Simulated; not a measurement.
# Dielectric function and optical constants of CsSnBr3, part 2 of 3

What colour and refractive index does CsSnBr3 have at this level of theory?

DFT, PBE, plane-wave PAW, default files, scalar-relativistic, independent-particle optical response without local fields.

So far. Step 2 (Ground state and bands): There is a gap, 0.50 eV on the path, so no carriers' term is needed. The cell is left with a pressure of 0.8 GPa, as it stands unrelaxed at this level.

### Step 3. Spectrum (continued)

Some rows of optics.tsv:

```text
# wanted_up_to_ev = 22.694401
# change_inside_cells = 0.0004 (estimated)
# bound_at_0(xx yy zz) = bounded bounded bounded
# rows_by_bound_xx(bounded bounds_too_wide limited_by_band_error limited_by_mesh_spread above_boundable_range not_finite) = 517 33 0 0 51 0
# rows_by_bound_yy(bounded bounds_too_wide limited_by_band_error limited_by_mesh_spread above_boundable_range not_finite) = 517 33 0 0 51 0
# rows_by_bound_zz(bounded bounds_too_wide limited_by_band_error limited_by_mesh_spread above_boundable_range not_finite) = 517 33 0 0 51 0
# bounded_ranges_ev_xx = 0.000000-25.800000
# bounded_ranges_ev_yy = 0.000000-25.800000
# bounded_ranges_ev_zz = 0.000000-25.800000
0.000000	0.000000e0	0.000000e0	0.000000e0	0.000000e0	0.000000e0	0.000000e0	7.278860e0	7.278860e0	7.278860e0	-4.602325e-18	3.092523e-19	-1.679883e-20	0.000000e0	0.000000e0	0.000000e0	7.297132e0	7.297132e0	7.297132e0	0.000000e0	0.000000e0	0.000000e0	0.000000e0	0.000000e0	0.000000e0
1.000000	1.944779e0	1.944779e0	1.944779e0	-6.938894e-18	0.000000e0	0.000000e0	7.664966e0	7.664966e0	7.664966e0	-1.851940e-17	2.040608e-18	-1.763926e-20	3.109961e-2	3.109961e-2	3.109961e-2	7.683245e0	7.683245e0	7.683245e0	1.944779e0	1.944779e0	1.944779e0	3.096071e-2	3.096071e-2	3.096071e-2
2.000000	5.644056e0	5.644056e0	5.644056e0	0.000000e0	0.000000e0	0.000000e0	6.943394e0	6.943394e0	6.943394e0	2.198896e-18	-9.944677e-19	-2.062861e-20	7.049246e-2	7.049246e-2	7.049246e-2	6.961692e0	6.961692e0	6.961692e0	5.644056e0	5.644056e0	5.644056e0	7.026916e-2	7.026916e-2	7.026916e-2
3.000000	4.599348e0	4.599348e0	4.599348e0	-2.891206e-18	0.000000e0	0.000000e0	3.498208e0	3.498208e0	3.498208e0	9.430310e-18	1.411848e-18	-2.802390e-20	1.377402e-1	1.377402e-1	1.377402e-1	3.516538e0	3.516538e0	3.516538e0	4.599348e0	4.599348e0	4.599348e0	1.372119e-1	1.372119e-1	1.372119e-1
4.000000	3.010972e0	3.010972e0	3.010972e0	0.000000e0	0.000000e0	0.000000e0	2.832063e0	2.832063e0	2.832063e0	2.877730e-19	5.153016e-19	-5.491377e-20	1.762190e-1	1.762190e-1	1.762190e-1	2.850438e0	2.850438e0	2.850438e0	3.010972e0	3.010972e0	3.010972e0	1.751487e-1	1.751487e-1	1.751487e-1
5.000000	2.307414e0	2.307414e0	2.307414e0	4.625929e-18	0.000000e0	-1.156482e-18	1.725051e0	1.725051e0	1.725051e0	3.101223e-18	-1.946249e-19	9.630469e-19	2.780030e-1	2.780030e-1	2.780030e-1	1.743484e0	1.743484e0	1.743484e0	2.307414e0	2.307414e0	2.307414e0	2.758779e-1	2.758779e-1	2.758779e-1
6.000000	1.805156e0	1.805156e0	1.805156e0	0.000000e0	0.000000e0	0.000000e0	2.278685e0	2.278685e0	2.278685e0	1.847490e-19	-9.649777e-19	-2.555364e-19	2.136028e-1	2.136028e-1	2.136028e-1	2.297190e0	2.297190e0	2.297190e0	1.805156e0	1.805156e0	1.805156e0	2.114839e-1	2.114839e-1	2.114839e-1
7.000000	3.670509e0	3.670509e0	3.670509e0	-2.312965e-18	0.000000e0	0.000000e0	3.511798e0	3.511798e0	3.511798e0	3.359070e-18	-9.936859e-19	1.229785e-19	1.422382e-1	1.422382e-1	1.422382e-1	3.530389e0	3.530389e0	3.530389e0	3.670509e0	3.670509e0	3.670509e0	1.415203e-1	1.415203e-1	1.415203e-1
8.000000	2.572802e0	2.572802e0	2.572802e0	2.312965e-18	0.000000e0	0.000000e0	1.108378e0	1.108378e0	1.108378e0	4.813422e-18	-4.234188e-19	2.597876e-19	3.278369e-1	3.278369e-1	3.278369e-1	1.127069e0	1.127069e0	1.127069e0	2.572802e0	2.572802e0	2.572802e0	3.261006e-1	3.261006e-1	3.261006e-1
9.000000	2.161852e0	2.161852e0	2.161852e0	-2.891206e-19	0.000000e0	0.000000e0	1.646033e0	1.646033e0	1.646033e0	-3.649395e-19	-1.682492e-19	7.196324e-20	2.928138e-1	2.928138e-1	2.928138e-1	1.664839e0	1.664839e0	1.664839e0	2.161852e0	2.161852e0	2.161852e0	2.903649e-1	2.903649e-1	2.903649e-1
10.000000	2.982196e0	2.982196e0	2.982196e0	4.625929e-18	0.000000e0	0.000000e0	3.899180e-1	3.899180e-1	3.899180e-1	-7.613065e-19	5.359746e-19	-6.576281e-20	3.296873e-1	3.296873e-1	3.296873e-1	4.088565e-1	4.088565e-1	4.088565e-1	2.982196e0	2.982196e0	2.982196e0	3.291369e-1	3.291369e-1	3.291369e-1
11.000000	1.674092e0	1.674092e0	1.674092e0	0.000000e0	0.000000e0	0.000000e0	8.125931e-1	8.125931e-1	8.125931e-1	-2.925250e-18	1.241464e-18	-2.038284e-20	4.834377e-1	4.834377e-1	4.834377e-1	8.316803e-1	8.316803e-1	8.316803e-1	1.674092e0	1.674092e0	1.674092e0	4.790956e-1	4.790956e-1	4.790956e-1
12.000000	1.422409e0	1.422409e0	1.422409e0	3.614007e-19	-2.891206e-19	0.000000e0	3.353401e-1	3.353401e-1	3.353401e-1	-4.924534e-19	-4.314343e-19	-9.246502e-20	6.660151e-1	6.660151e-1	6.660151e-1	3.545940e-1	3.545940e-1	3.545940e-1	1.422409e0	1.422409e0	1.422409e0	6.618982e-1	6.618982e-1	6.618982e-1
13.000000	2.378258e0	2.378258e0	2.378258e0	4.625929e-18	0.000000e0	0.000000e0	1.692990e0	1.692990e0	1.692990e0	2.970799e-19	-1.691571e-18	1.026595e-20	2.790621e-1	2.790621e-1	2.790621e-1	1.712429e0	1.712429e0	1.712429e0	2.378258e0	2.378258e0	2.378258e0	2.769111e-1	2.769111e-1	2.769111e-1
14.000000	2.276414e0	2.276414e0	2.276414e0	0.000000e0	0.000000e0	0.000000e0	3.293490e-1	3.293490e-1	3.293490e-1	1.177957e-19	-2.359110e-19	1.507201e-19	4.302808e-1	4.302808e-1	4.302808e-1	3.489957e-1	3.489957e-1	3.489957e-1	2.276414e0	2.276414e0	2.276414e0	4.291996e-1	4.291996e-1	4.291996e-1
15.000000	9.077130e-1	9.077130e-1	9.077130e-1	5.782412e-19	0.000000e0	0.000000e0	-6.280237e-1	-6.280237e-1	-6.280237e-1	4.072513e-19	2.560095e-19	-1.383845e-19	7.450306e-1	7.450306e-1	7.450306e-1	-6.081474e-1	-6.081474e-1	-6.081474e-1	9.077130e-1	9.077130e-1	9.077130e-1	7.603648e-1	7.603648e-1	7.603648e-1
16.000000	9.304685e-1	9.304685e-1	9.304685e-1	0.000000e0	0.000000e0	0.000000e0	-4.593195e-1	-4.593195e-1	-4.593195e-1	1.163007e-19	7.287922e-20	1.354605e-20	8.641485e-1	8.641485e-1	8.641485e-1	-4.391887e-1	-4.391887e-1	-4.391887e-1	9.304685e-1	9.304685e-1	9.304685e-1	8.789129e-1	8.789129e-1	8.789129e-1
17.000000	6.418794e-1	6.418794e-1	6.418794e-1	1.156482e-18	0.000000e0	0.000000e0	-7.994502e-2	-7.994502e-2	-7.994502e-2	-4.365998e-19	1.033350e-19	1.327658e-20	1.534127e0	1.534127e0	1.534127e0	-5.953207e-2	-5.953207e-2	-5.953207e-2	6.418794e-1	6.418794e-1	6.418794e-1	1.544638e0	1.544638e0	1.544638e0
18.000000	4.945906e-1	4.945906e-1	4.945906e-1	-1.156482e-18	-2.891206e-19	0.000000e0	8.331225e-2	8.331225e-2	8.331225e-2	-9.851280e-20	-2.385301e-20	2.589606e-20	1.966088e0	1.966088e0	1.966088e0	1.040383e-1	1.040383e-1	1.040383e-1	4.945906e-1	4.945906e-1	4.945906e-1	1.936201e0	1.936201e0	1.936201e0
19.000000	4.562426e-1	4.562426e-1	4.562426e-1	0.000000e0	0.000000e0	0.000000e0	2.131424e-1	2.131424e-1	2.131424e-1	-4.985505e-21	1.843524e-20	-2.599621e-21	1.799156e0	1.799156e0	1.799156e0	2.342166e-1	2.342166e-1	2.342166e-1	4.562426e-1	4.562426e-1	4.562426e-1	1.734666e0	1.734666e0	1.734666e0
20.000000	3.444360e-1	3.444360e-1	3.444360e-1	-5.782412e-19	0.000000e0	0.000000e0	2.606044e-1	2.606044e-1	2.606044e-1	9.148014e-20	5.446828e-22	-3.301870e-20	1.846339e0	1.846339e0	1.846339e0	2.820672e-1	2.820672e-1	2.820672e-1	3.444360e-1	3.444360e-1	3.444360e-1	1.737837e0	1.737837e0	1.737837e0
21.000000	2.736314e-1	2.736314e-1	2.736314e-1	0.000000e0	0.000000e0	0.000000e0	3.460867e-1	3.460867e-1	3.460867e-1	3.985625e-20	-1.615507e-19	3.285827e-20	1.405760e0	1.405760e0	1.405760e0	3.679854e-1	3.679854e-1	3.679854e-1	2.736314e-1	2.736314e-1	2.736314e-1	1.301226e0	1.301226e0	1.301226e0
22.000000	2.287708e-1	2.287708e-1	2.287708e-1	-7.228014e-20	0.000000e0	0.000000e0	3.695338e-1	3.695338e-1	3.695338e-1	4.156780e-20	2.540105e-20	1.627935e-20	1.211124e0	1.211124e0	1.211124e0	3.919248e-1	3.919248e-1	3.919248e-1	2.287708e-1	2.287708e-1	2.287708e-1	1.110855e0	1.110855e0	1.110855e0
23.000000	2.346258e-1	2.346258e-1	2.346258e-1	0.000000e0	0.000000e0	0.000000e0	5.054259e-1	5.054259e-1	5.054259e-1	1.103787e-19	1.053186e-20	7.927296e-21	7.556273e-1	7.556273e-1	7.556273e-1	5.283786e-1	5.283786e-1	5.283786e-1	2.346258e-1	2.346258e-1	2.346258e-1	7.019822e-1	7.019822e-1	7.019822e-1
24.000000	2.092237e-1	2.092237e-1	2.092237e-1	-3.614007e-20	0.000000e0	0.000000e0	4.871491e-1	4.871491e-1	4.871491e-1	1.151536e-19	-5.910980e-20	6.152299e-21	7.443331e-1	7.443331e-1	7.443331e-1	5.107515e-1	5.107515e-1	5.107515e-1	2.092237e-1	2.092237e-1	2.092237e-1	6.867863e-1	6.867863e-1	6.867863e-1
25.000000	1.793801e-1	1.793801e-1	1.793801e-1	-1.445603e-19	7.228014e-20	0.000000e0	5.382533e-1	5.382533e-1	5.382533e-1	-6.919346e-20	-6.649125e-21	4.805173e-21	5.572649e-1	5.572649e-1	5.572649e-1	5.626223e-1	5.626223e-1	5.626223e-1	1.793801e-1	1.793801e-1	1.793801e-1	5.143942e-1	5.143942e-1	5.143942e-1
```

The Im ε, any direction has structure finer than the step of the table below, so its rows give means over 0.5 eV, whole bins alone (the curve runs from 0 to 25.8 eV). Peaks (eV: height): 2.05: 5.86, 4.30: 4.05, 7.20: 4.71, 9.65: 3.52, 13.60: 3.25, 14.25: 3.33.

Table of Im ε, any direction by photon energy; means over each step:

```csv
photon energy (eV),"Im ε, any direction"
0.5,0.597
1.0,1.94
1.5,2.95
2.0,5.16
2.5,5.00
3.0,4.66
3.5,3.96
4.0,3.10
4.5,3.42
5.0,2.36
5.5,2.27
6.0,1.89
6.5,2.30
7.0,3.67
7.5,3.57
8.0,2.65
8.5,2.04
9.0,2.13
9.5,2.93
10.0,2.92
10.5,1.95
11.0,1.78
11.5,1.88
12.0,1.38
12.5,1.30
13.0,2.18
13.5,2.77
14.0,2.57
14.5,2.11
15.0,0.995
15.5,1.01
16.0,0.977
16.5,0.783
17.0,0.673
17.5,0.604
18.0,0.510
18.5,0.434
19.0,0.451
19.5,0.414
20.0,0.350
20.5,0.348
21.0,0.290
21.5,0.317
22.0,0.235
22.5,0.195
23.0,0.229
23.5,0.252
24.0,0.209
24.5,0.189
25.0,0.181
25.5,0.182
```

The Re ε, any direction by photon energy:

```csv
photon energy (eV),"Re ε, any direction"
0.0,7.30
0.5,8.25
1.0,7.68
1.5,7.60
2.0,6.96
2.5,4.17
3.0,3.52
3.5,1.51
4.0,2.85
4.5,1.45
5.0,1.74
5.5,2.13
6.0,2.30
6.5,2.81
7.0,3.53
7.5,0.771
8.0,1.13
8.5,0.798
9.0,1.66
9.5,1.82
10.0,0.409
10.5,0.221
11.0,0.832
11.5,0.374
12.0,0.355
12.5,1.15
13.0,1.71
13.5,1.07
14.0,0.349
14.5,-1.23
15.0,-0.608
15.5,-0.115
16.0,-0.439
16.5,-0.0708
17.0,-0.0595
17.5,-0.0666
18.0,0.104
18.5,0.158
19.0,0.234
19.5,0.201
20.0,0.282
20.5,0.304
21.0,0.368
21.5,0.376
22.0,0.392
22.5,0.451
23.0,0.528
23.5,0.502
24.0,0.511
24.5,0.536
25.0,0.563
25.5,0.587
```

Values under 1 per cm are given as 1. Table of absorption coefficient, any direction by photon energy:

photon energy (eV), log10 absorption coefficient, any direction (1/cm) and a bar:
```
    0.000        0.0 
    0.500        3.6 #################
    1.000        4.5 ######################
    1.500        4.9 #######################
    2.000        5.3 #########################
    2.500        5.4 ##########################
    3.000        5.5 ##########################
    3.500        5.6 ###########################
    4.000        5.5 ##########################
    4.500        5.7 ###########################
    5.000        5.6 ###########################
    5.500        5.6 ###########################
    6.000        5.5 ##########################
    6.500        5.6 ###########################
    7.000        5.8 ############################
    7.500        5.9 ############################
    8.000        5.9 ############################
    8.500        5.8 ############################
    9.000        5.8 ############################
    9.500        5.9 ############################
   10.000        6.1 #############################
   10.500        6.0 ############################
   11.000        5.9 ############################
   11.500        6.0 #############################
   12.000        6.0 ############################
   12.500        5.9 ############################
   13.000        6.0 #############################
   13.500        6.1 #############################
   14.000        6.1 #############################
   14.500        6.3 ##############################
   15.000        6.1 #############################
   15.500        6.1 #############################
   16.000        6.1 #############################
   16.500        6.0 #############################
   17.000        6.0 #############################
   17.500        6.0 #############################
   18.000        5.9 ############################
   18.500        5.9 ############################
   19.000        5.9 ############################
   19.500        5.9 ############################
   20.000        5.8 ###########################
   20.500        5.8 ###########################
   21.000        5.7 ###########################
   21.500        5.7 ###########################
   22.000        5.6 ###########################
   22.500        5.5 ##########################
   23.000        5.6 ###########################
   23.500        5.6 ###########################
   24.000        5.5 ##########################
   24.500        5.5 ##########################
   25.000        5.5 ##########################
   25.500        5.5 ##########################
```

Table of loss function −Im 1/ε at q → 0, any direction by energy loss; read off at these points:

```csv
energy loss (eV),"loss function −Im 1/ε at q → 0, any direction"
0.00,0
0.50,0.00635
1.00,0.0310
1.50,0.0439
2.00,0.0703
2.50,0.118
3.00,0.137
3.50,0.214
4.00,0.175
4.50,0.248
5.00,0.276
5.50,0.234
6.00,0.211
6.50,0.176
7.00,0.142
7.50,0.283
8.00,0.326
8.50,0.447
9.00,0.290
9.50,0.251
10.00,0.329
10.50,0.557
11.00,0.479
11.50,0.530
12.00,0.662
12.50,0.427
13.00,0.277
13.50,0.298
14.00,0.429
14.50,0.367
15.00,0.760
15.30,1.03
15.50,0.958
16.00,0.879
16.50,1.28
17.00,1.54
17.50,1.62
17.90,1.98
18.00,1.94
18.35,2.18
18.50,2.08
19.00,1.73
19.50,1.95
19.60,1.98
20.00,1.74
20.50,1.63
21.00,1.30
21.50,1.32
21.65,1.47
22.00,1.11
22.50,0.786
23.00,0.702
23.50,0.804
24.00,0.687
24.50,0.581
25.00,0.514
25.50,0.490
```

The refractive index n and extinction k by photon energy:

```csv
photon energy (eV),n,k
0,2.70,0
1,2.79,0.348
2,2.82,1.00
3,2.16,1.07
4,1.87,0.805
5,1.52,0.758
6,1.62,0.559
7,2.08,0.884
8,1.40,0.917
9,1.48,0.729
10,1.31,1.14
11,1.16,0.720
12,0.954,0.745
13,1.52,0.780
14,1.15,0.988
15,0.492,0.922
16,0.543,0.857
17,0.541,0.593
18,0.552,0.448
19,0.611,0.373
20,0.603,0.286
21,0.643,0.213
22,0.650,0.176
23,0.744,0.158
24,0.729,0.144
25,0.759,0.118
```

From ε follow the optical constants at some laser and lamp lines:

```csv
wavelength (nm),n,k,R (%),1/α
1550,2.82,0.286,23.1,432 nm
1064,2.79,0.396,23.1,214 nm
800,2.81,0.540,24.1,118 nm
450,2.21,1.053,22.5,34 nm
365,1.91,1.239,23.6,23 nm
248,1.52,0.758,12.2,26 nm
193,1.83,0.640,13.0,24 nm
```

Rows near the edge hang on the gap, which this functional as a rule makes too small, and phonon-assisted absorption is left out.

A polished face would reflect 26 % of daylight and look grey (CIE x = 0.329, y = 0.342 under D65).

The f-sum over the summed bands holds 38.6 of the cell's 44 electrons outside the frozen cores. Up to 26 eV the strength has a mean oscillator energy of 6.0 eV, well above the main peak, so higher transitions carry much of it.

The run (SCF and optical response, PBE, CsSnBr3, 5 atoms, k-mesh 4×4×4, cutoff 420 eV, dense mesh 4×4×4) took 34 s on 2 threads of Arm Neoverse V2, shared host.

[end of part 2 of 3]

[Logs are printed without paths, hosts, clocks, repeated set-up lines and the standing remarks that a program may print on its own settings, such as how far it seeks lower states.]

[Hosts, paths, dates, database ids (printed as entryN), source tags and the programs' standing remarks are cut or masked in the printed files.]
